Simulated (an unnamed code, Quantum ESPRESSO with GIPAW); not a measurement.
## Shieldings and field gradients in ScHO2

The task is to compute NMR shifts of ScHO2 site by site and to simulate its spectra.

Method: DFT, PBEsol, plane-wave PAW (pslibrary 1.0.0 recipes), scalar-relativistic, GIPAW; a patched development version of the program, in Quantum ESPRESSO with GIPAW 8.0dev (patched build).

## (1) The structure

It takes space group Cmc2_1 (No. 36, orthorhombic). The conventional cell has a = 3.257 Å, b = 12.907 Å, c = 4.036 Å, α = 90.00°, β = 90.00°, γ = 90.00°. Nearest to Sc lie 6 O at 2.08 to 2.14 Å. O has 2 H at 1.01 to 1.69 Å and 2 Sc at 2.13 Å nearest. Nearest to O lie 4 Sc at 2.08 to 2.14 Å. H has 1 O at 1.01 Å nearest. Farther neighbours and most contacts between anions are not listed.

The cell is a computed entry of the Materials Project; it need not be the form that is stable at ambient conditions.

This structure had its atoms relaxed beforehand (DFT, PBEsol, plane-wave PAW, default files (PAW set soft_2), scalar-relativistic, the unnamed code), starting from the database entry, since shieldings follow bond lengths closely.

## (2) Self-consistent run

First the ground state. The response equations take the occupied wavefunctions as exact, so conv_thr is set much tighter than for an energy. No empty states are asked for: the response is solved without them. The mesh has a spacing of 0.34 Å⁻¹ at most. The PAW files were made with ld1.x from the pslibrary 1.0.0 recipes, with GIPAW reconstruction switched on.

File scf.in:

```
&control
  calculation = 'scf'
  prefix = 'x'
  outdir = './tmp/'
  pseudo_dir = './'
/
&system
  ibrav = 0
  nat = 8
  ntyp = 3
  ecutwfc = 60
  ecutrho = 410
  nbnd = 24
/
&electrons
  conv_thr = 1.0d-10
  mixing_beta = 0.7
  electron_maxstep = 100
/
ATOMIC_SPECIES
  Sc 44.956 Sc.pbesol-spn-kjpaw_psl.1.0.0-gipaw.UPF
  O 15.999 O.pbesol-n-kjpaw_psl.1.0.0-gipaw.UPF
  H 1.008 H.pbesol-kjpaw_psl.1.0.0-gipaw.UPF
CELL_PARAMETERS angstrom
  1.62856851 -6.45357057 0.00000000
  1.62856851 6.45357057 0.00000000
  0.00000000 0.00000000 4.03634474
ATOMIC_POSITIONS crystal
  Sc 0.67630181 0.32369819 0.25038548
  Sc 0.32369819 0.67630181 0.75038548
  O 0.06955351 0.93044649 0.24628048
  O 0.93044649 0.06955351 0.74628048
  O 0.28393677 0.71606323 0.24968172
  O 0.71606323 0.28393677 0.74968172
  H 0.01584857 0.98415143 0.06425333
  H 0.98415143 0.01584857 0.56425333
K_POINTS automatic
  6 6 5 0 0 0
```

Launch:

```bash
$ mpirun -np 4 pw.x -nk 4 -in scf.in > scf.out
```

The program printed:

```text
using ibrav=0 with symmetry is DISCOURAGED, use correct ibrav instead

     bravais-lattice index     =            0
     lattice parameter (alat)  =      12.5778  a.u.
     unit-cell volume          =     572.5599 (a.u.)^3
     number of atoms/cell      =            8
     number of atomic types    =            3
     number of electrons       =        48.00
     number of Kohn-Sham states=           24
     kinetic-energy cutoff     =      60.0000  Ry
     charge density cutoff     =     410.0000  Ry
     scf convergence threshold =      1.0E-10
     mixing beta               =       0.7000
     number of iterations used =            8  plain     mixing
     Exchange-correlation= SLA-PW-PSX-PSC
                           (   1   4  10   8   0   0   0)
[...]
Sc               11.00    44.95600     Sc( 1.00)
     O                 6.00    15.99900     O ( 1.00)
     H                 1.00     1.00800     H ( 1.00)

      4 Sym. Ops. (no inversion) found ( 2 have fractional translation)
[...]
number of k points=    39
[...]
Dense  grid:    80325 G-vectors     FFT dimensions: (  81,  81,  50)

     Smooth grid:    35879 G-vectors     FFT dimensions: (  64,  64,  40)

     Check: negative core charge=   -0.000009

     Initial potential from superposition of free atoms

     starting charge      47.9952, renormalised to      48.0000
     Starting wfcs are   38 randomized atomic wfcs

     Self-consistent Calculation

     iteration #  1     ecut=    60.00 Ry     beta= 0.70
     Davidson diagonalization with overlap
     ethr =  1.00E-02,  avg # of iterations =  2.0

     total energy              =    -476.94181430 Ry
     estimated scf accuracy    <       2.13669553 Ry

     iteration #  2     ecut=    60.00 Ry     beta= 0.70
     Davidson diagonalization with overlap
     ethr =  4.45E-03,  avg # of iterations =  7.3

     total energy              =    -477.86865941 Ry
     estimated scf accuracy    <       2.04380576 Ry

     iteration #  3     ecut=    60.00 Ry     beta= 0.70
     Davidson diagonalization with overlap
     ethr =  4.26E-03,  avg # of iterations =  2.0

     total energy              =    -477.67355927 Ry
     estimated scf accuracy    <       0.51397468 Ry

[...]
c_bands: 3 eigenvalues not converged on the other pools
[...]
c_bands:  2 eigenvalues not converged
     c_bands:  2 eigenvalues not converged
     c_bands:  4 eigenvalues not converged
     c_bands:  2 eigenvalues not converged
     c_bands:  4 eigenvalues not converged
     c_bands: 18 eigenvalues not converged on the other pools
[...]
total energy              =    -478.20178295 Ry
[...]
iteration # 66     ecut=    60.00 Ry     beta= 0.70
     Davidson diagonalization with overlap
     ethr =  1.54E-12,  avg # of iterations =  4.6

     total energy              =    -478.20178295 Ry
     estimated scf accuracy    <          1.2E-10 Ry

     iteration # 67     ecut=    60.00 Ry     beta= 0.70
     Davidson diagonalization with overlap
     ethr =  2.54E-13,  avg # of iterations =  9.7

     End of self-consistent calculation
     [one-electron energies left out]

!    total energy              =    -478.20178295 Ry
     total all-electron energy =     -3656.698465 Ry
     estimated scf accuracy    <          5.7E-11 Ry

     The total energy is the sum of the following terms:
     one-electron contribution =    -160.25359121 Ry
     hartree contribution      =     102.21627782 Ry
     xc contribution           =     -65.76752579 Ry
     ewald contribution        =    -200.51014812 Ry
     one-center paw contrib.   =    -153.88679565 Ry

     convergence has been achieved in  67 iterations
[...]
JOB DONE.
```

Wall time 3.1 min (4 MPI ranks of Intel Xeon 6975P-C (Granite Rapids), shared host); peak memory 0.76 GiB.

It converged in 67 cycles to an estimated accuracy of 6e-11 Ry, on 39 irreducible k-points.

## (3) Shieldings

The job finds the current that a weak uniform field induces (applied as a long wave, q_gipaw) and the field that this current makes at each nucleus. On atoms with p or d valence electrons much of the paramagnetic part arises close to the nucleus, where the PAW partial waves rebuild the true states. pawproj makes the reconstruction use the PAW data sets' own projectors.

File nmr.in:

```
&inputgipaw
  job = 'nmr'
  prefix = 'x'
  tmp_dir = './tmp/'
  restart_mode = 'from_scratch'
  verbosity = 'low'
  q_gipaw = 0.01
  spline_ps = .true.
  conv_threshold = 1.0d-11
  use_nmr_macroscopic_shape = .false.
  pawproj(1) = .true.
  pawproj(2) = .true.
  pawproj(3) = .true.
/
```

Launch:

```bash
$ mpirun -np 4 gipaw.x -in nmr.in > nmr.out
```

The program printed:

```text
[banner, memory and clock lines left out]
[a note of our patched build left out]

     Parallelizing q-star over 1 images

     IMPORTANT: XC functional enforced from input :
     Exchange-correlation= PBESOL
                           (   1   4  10   8   0   0   0)
     Any further DFT definition will be discarded
     Please, verify this is what you really want

     Check: negative core charge=   -0.000009
[...]
projs nearly linearly dependent: l=0  n1,n2= 1, 2  s=  0.99970544
[...]
alpha_pv=     93.7258 eV

     spline_ps is .false., expect some extrapolation errors

     q-space interpolation up to    72.00 Rydberg

     GIPAW job: nmr
     NMR macroscopic correction: no
[...]
Computing the magnetic susceptibility     isolve=0    ethr=  0.1000E-10
     Starting from scratch
     k-point #    1 of    39      pool #  1    cpu time:       1.1
[...]
End of magnetic susceptibility calculation

     f-sum rule (1st term):
           -47.2095          0.0000          0.0000
             0.0000        -47.2606          0.0000
             0.0000          0.0000        -47.2278

     f-sum rule (2nd term):
            -1.3888         -0.0000          0.0000
             0.0000         -1.3322          0.0000
             0.0000          0.0000         -1.3673

     f-sum rule (should be   -48.5813):
           -48.5982          0.0000          0.0000
             0.0000        -48.5928          0.0000
             0.0000          0.0000        -48.5951

[... susceptibilities left out ...]
     Contributions to the NMR chemical shifts: -------------------------------

     Macroscopic shape contribution in ppm:                    0.00
             0.0000          0.0000          0.0000
             0.0000          0.0000          0.0000
             0.0000          0.0000          0.0000

     Core contribution in ppm:

     Atom  1  Sc  pos: (  0.244681 -0.341886  0.151842)  core sigma:        1336.06
     Atom  2  Sc  pos: (  0.244681  0.341886  0.455058)  core sigma:        1336.06
     Atom  3  O   pos: (  0.244681  0.834725  0.149352)  core sigma:         270.50
     Atom  4  O   pos: (  0.244681 -0.834725  0.452569)  core sigma:         270.50
     Atom  5  O   pos: (  0.244681  0.418991  0.151415)  core sigma:         270.50
     Atom  6  O   pos: (  0.244681 -0.418991  0.454631)  core sigma:         270.50
     Atom  7  H   pos: (  0.244681  0.938870  0.038965)  core sigma:           0.00
     Atom  8  H   pos: (  0.244681 -0.938870  0.342182)  core sigma:           0.00

     Bare contribution in ppm:

     Atom  1  Sc  pos: (  0.244681 -0.341886  0.151842)  bare sigma:         -22.10
[...]
Atom  2  Sc  pos: (  0.244681  0.341886  0.455058)  bare sigma:         -22.10
[...]
Atom  3  O   pos: (  0.244681  0.834725  0.149352)  bare sigma:          17.26
[...]
Atom  4  O   pos: (  0.244681 -0.834725  0.452569)  bare sigma:          17.26
[...]
Atom  5  O   pos: (  0.244681  0.418991  0.151415)  bare sigma:         -64.05
[...]
Atom  6  O   pos: (  0.244681 -0.418991  0.454631)  bare sigma:         -64.05
[...]
Atom  7  H   pos: (  0.244681  0.938870  0.038965)  bare sigma:          14.02
[...]
Atom  8  H   pos: (  0.244681 -0.938870  0.342182)  bare sigma:          14.02
[...]
Diamagnetic contribution in ppm:

     Atom  1  Sc  pos: (  0.244681 -0.341886  0.151842)  dia sigma:          -9.37
[...]
Atom  2  Sc  pos: (  0.244681  0.341886  0.455058)  dia sigma:          -9.37
[...]
Atom  3  O   pos: (  0.244681  0.834725  0.149352)  dia sigma:          17.87
[...]
Atom  4  O   pos: (  0.244681 -0.834725  0.452569)  dia sigma:          17.87
[...]
Atom  5  O   pos: (  0.244681  0.418991  0.151415)  dia sigma:          17.57
[...]
Atom  6  O   pos: (  0.244681 -0.418991  0.454631)  dia sigma:          17.57
[...]
Atom  7  H   pos: (  0.244681  0.938870  0.038965)  dia sigma:           0.90
[...]
Atom  8  H   pos: (  0.244681 -0.938870  0.342182)  dia sigma:           0.90
[...]
Paramagnetic contribution in ppm:

     Atom  1  Sc  pos: (  0.244681 -0.341886  0.151842)  para sigma:        -242.39
[...]
Atom  2  Sc  pos: (  0.244681  0.341886  0.455058)  para sigma:        -242.39
[...]
Atom  3  O   pos: (  0.244681  0.834725  0.149352)  para sigma:         -26.38
[...]
Atom  4  O   pos: (  0.244681 -0.834725  0.452569)  para sigma:         -26.38
[...]
Atom  5  O   pos: (  0.244681  0.418991  0.151415)  para sigma:        -196.53
[...]
Atom  6  O   pos: (  0.244681 -0.418991  0.454631)  para sigma:        -196.53
[...]
Atom  7  H   pos: (  0.244681  0.938870  0.038965)  para sigma:           0.00
[...]
Atom  8  H   pos: (  0.244681 -0.938870  0.342182)  para sigma:           0.00
[...]
Paramagnetic US occ-occ contribution in ppm:

     Atom  1  Sc  pos: (  0.244681 -0.341886  0.151842)  para_oo sigma:          -4.03
[...]
Atom  2  Sc  pos: (  0.244681  0.341886  0.455058)  para_oo sigma:          -4.03
[...]
Atom  3  O   pos: (  0.244681  0.834725  0.149352)  para_oo sigma:           1.83
[...]
Atom  4  O   pos: (  0.244681 -0.834725  0.452569)  para_oo sigma:           1.83
[...]
Atom  5  O   pos: (  0.244681  0.418991  0.151415)  para_oo sigma:           4.65
[...]
Atom  6  O   pos: (  0.244681 -0.418991  0.454631)  para_oo sigma:           4.65
[...]
Atom  7  H   pos: (  0.244681  0.938870  0.038965)  para_oo sigma:           0.00
[...]
Atom  8  H   pos: (  0.244681 -0.938870  0.342182)  para_oo sigma:           0.00
[...]
Paramagnetic US L_R Q_R contribution in ppm:

     Atom  1  Sc  pos: (  0.244681 -0.341886  0.151842)  para_lq sigma:        -374.55
[...]
Atom  2  Sc  pos: (  0.244681  0.341886  0.455058)  para_lq sigma:        -374.55
[...]
Atom  3  O   pos: (  0.244681  0.834725  0.149352)  para_lq sigma:        -215.03
[...]
Atom  4  O   pos: (  0.244681 -0.834725  0.452569)  para_lq sigma:        -215.03
[...]
Atom  5  O   pos: (  0.244681  0.418991  0.151415)  para_lq sigma:        -234.34
[...]
Atom  6  O   pos: (  0.244681 -0.418991  0.454631)  para_lq sigma:        -234.34
[...]
Atom  7  H   pos: (  0.244681  0.938870  0.038965)  para_lq sigma:           0.00
[...]
Atom  8  H   pos: (  0.244681 -0.938870  0.342182)  para_lq sigma:           0.00
[...]
Total NMR chemical shifts in ppm: ---------------------------------------
     (adopting the Simpson convention for anisotropy and asymmetry)-----------

     Atom  1  Sc  pos: (  0.244681 -0.341886  0.151842)  Total sigma:         683.61
           682.4990         -0.0000         -0.0000
             0.0000        678.9537          2.0301
            -0.0000         -5.7125        689.3899

     Sc      1    anisotropy:      9.14    eta:    0.6338
[...]
Atom  2  Sc  pos: (  0.244681  0.341886  0.455058)  Total sigma:         683.61
[... its tensor is left out ...]
     Atom  3  O   pos: (  0.244681  0.834725  0.149352)  Total sigma:          66.05
           115.0540         -0.0000          0.0000
             0.0000         87.1064         40.6393
             0.0000         73.6361         -4.0098

     O       3    anisotropy:   -146.37    eta:    0.0044
[...]
Atom  4  O   pos: (  0.244681 -0.834725  0.452569)  Total sigma:          66.05
[... its tensor is left out ...]
     Atom  5  O   pos: (  0.244681  0.418991  0.151415)  Total sigma:        -202.19
          -243.9164          0.0000         -0.0000
            -0.0000       -224.3661         -2.3109
            -0.0000          5.8160       -138.2997

     O       5    anisotropy:     95.90    eta:    0.3052
[...]
Atom  6  O   pos: (  0.244681 -0.418991  0.454631)  Total sigma:        -202.19
[... its tensor is left out ...]
     Atom  7  H   pos: (  0.244681  0.938870  0.038965)  Total sigma:          14.93
             6.7080         -0.0000          0.0000
             0.0000         17.8709        -12.0915
             0.0000        -10.1580         20.1962

     H       7    anisotropy:     22.94    eta:    0.0745
[...]
Atom  8  H   pos: (  0.244681 -0.938870  0.342182)  Total sigma:          14.93
[... its tensor is left out ...]
```

It took 10 min on 4 MPI ranks; peak memory 0.49 GiB; 41 min of CPU time.

The f-sum rule is met to 0.017 of 48.6 (0.03 %). Converged shieldings require that this miss be small, but a small miss does not prove them.

From the symmetric part of each tensor, with principal values σ11 ≤ σ22 ≤ σ33: σ_iso is their mean, the span is σ33 − σ11 and the skew 3(σ_iso − σ22)/span. (gipaw.x prints an anisotropy in another convention.)

```csv
site,atom no.,atoms in cell,σ_iso (ppm),span (ppm),skew
Sc,1,2,684,11,0.30
O(1),3,2,66.1,146.6,-0.99
O(2),5,2,-202.2,105.7,0.63
H,7,2,14.93,23.51,0.90
```

The macroscopic shape term is switched off. For a spherical sample the valence susceptibility of this run would add about 5 ppm to every site, a rough estimate, since the susceptibility converges slowly and lacks part of the PAW terms. Differences within the crystal don't depend on it, but shieldings of different compounds can't be compared to better than a few ppm without it.

In this run the largest span is that of O(1) (site symmetry m), with principal values -31.5, 114.6 and 115.1 ppm. On H the most shielded direction lies along its short bond to O.

How the isotropic values are made up (ppm). The core part is that of the free atom's core; bare is the current of the smooth valence states; the last two are what the PAW spheres add to the diamagnetic and the paramagnetic current:

| site | core | bare | reconstruction, dia | reconstruction, para |
| --- | --- | --- | --- | --- |
| Sc | 1336.1 | -22.1 | -9.4 | -621.0 |
| O(1) | 270.5 | 17.3 | 17.9 | -239.6 |
| O(2) | 270.5 | -64.1 | 17.6 | -426.2 |
| H | 0.0 | 14.0 | 0.9 | 0.0 |

[end of part 1 of 2]

[Banner, clock, file and message-heading lines were taken out of the pw.x and gipaw.x logs.]

[Logs are printed without paths, hosts, clocks, repeated set-up lines and the standing remarks that a program may print on its own settings, such as how far it seeks lower states.]

[Hosts, paths, dates, database ids (printed as entryN), source tags and the programs' standing remarks are cut or masked in the printed files.]

[Where no reference line passes its bar on scatter, no shift is given, so a measured shift of this compound may stand uncompared.]
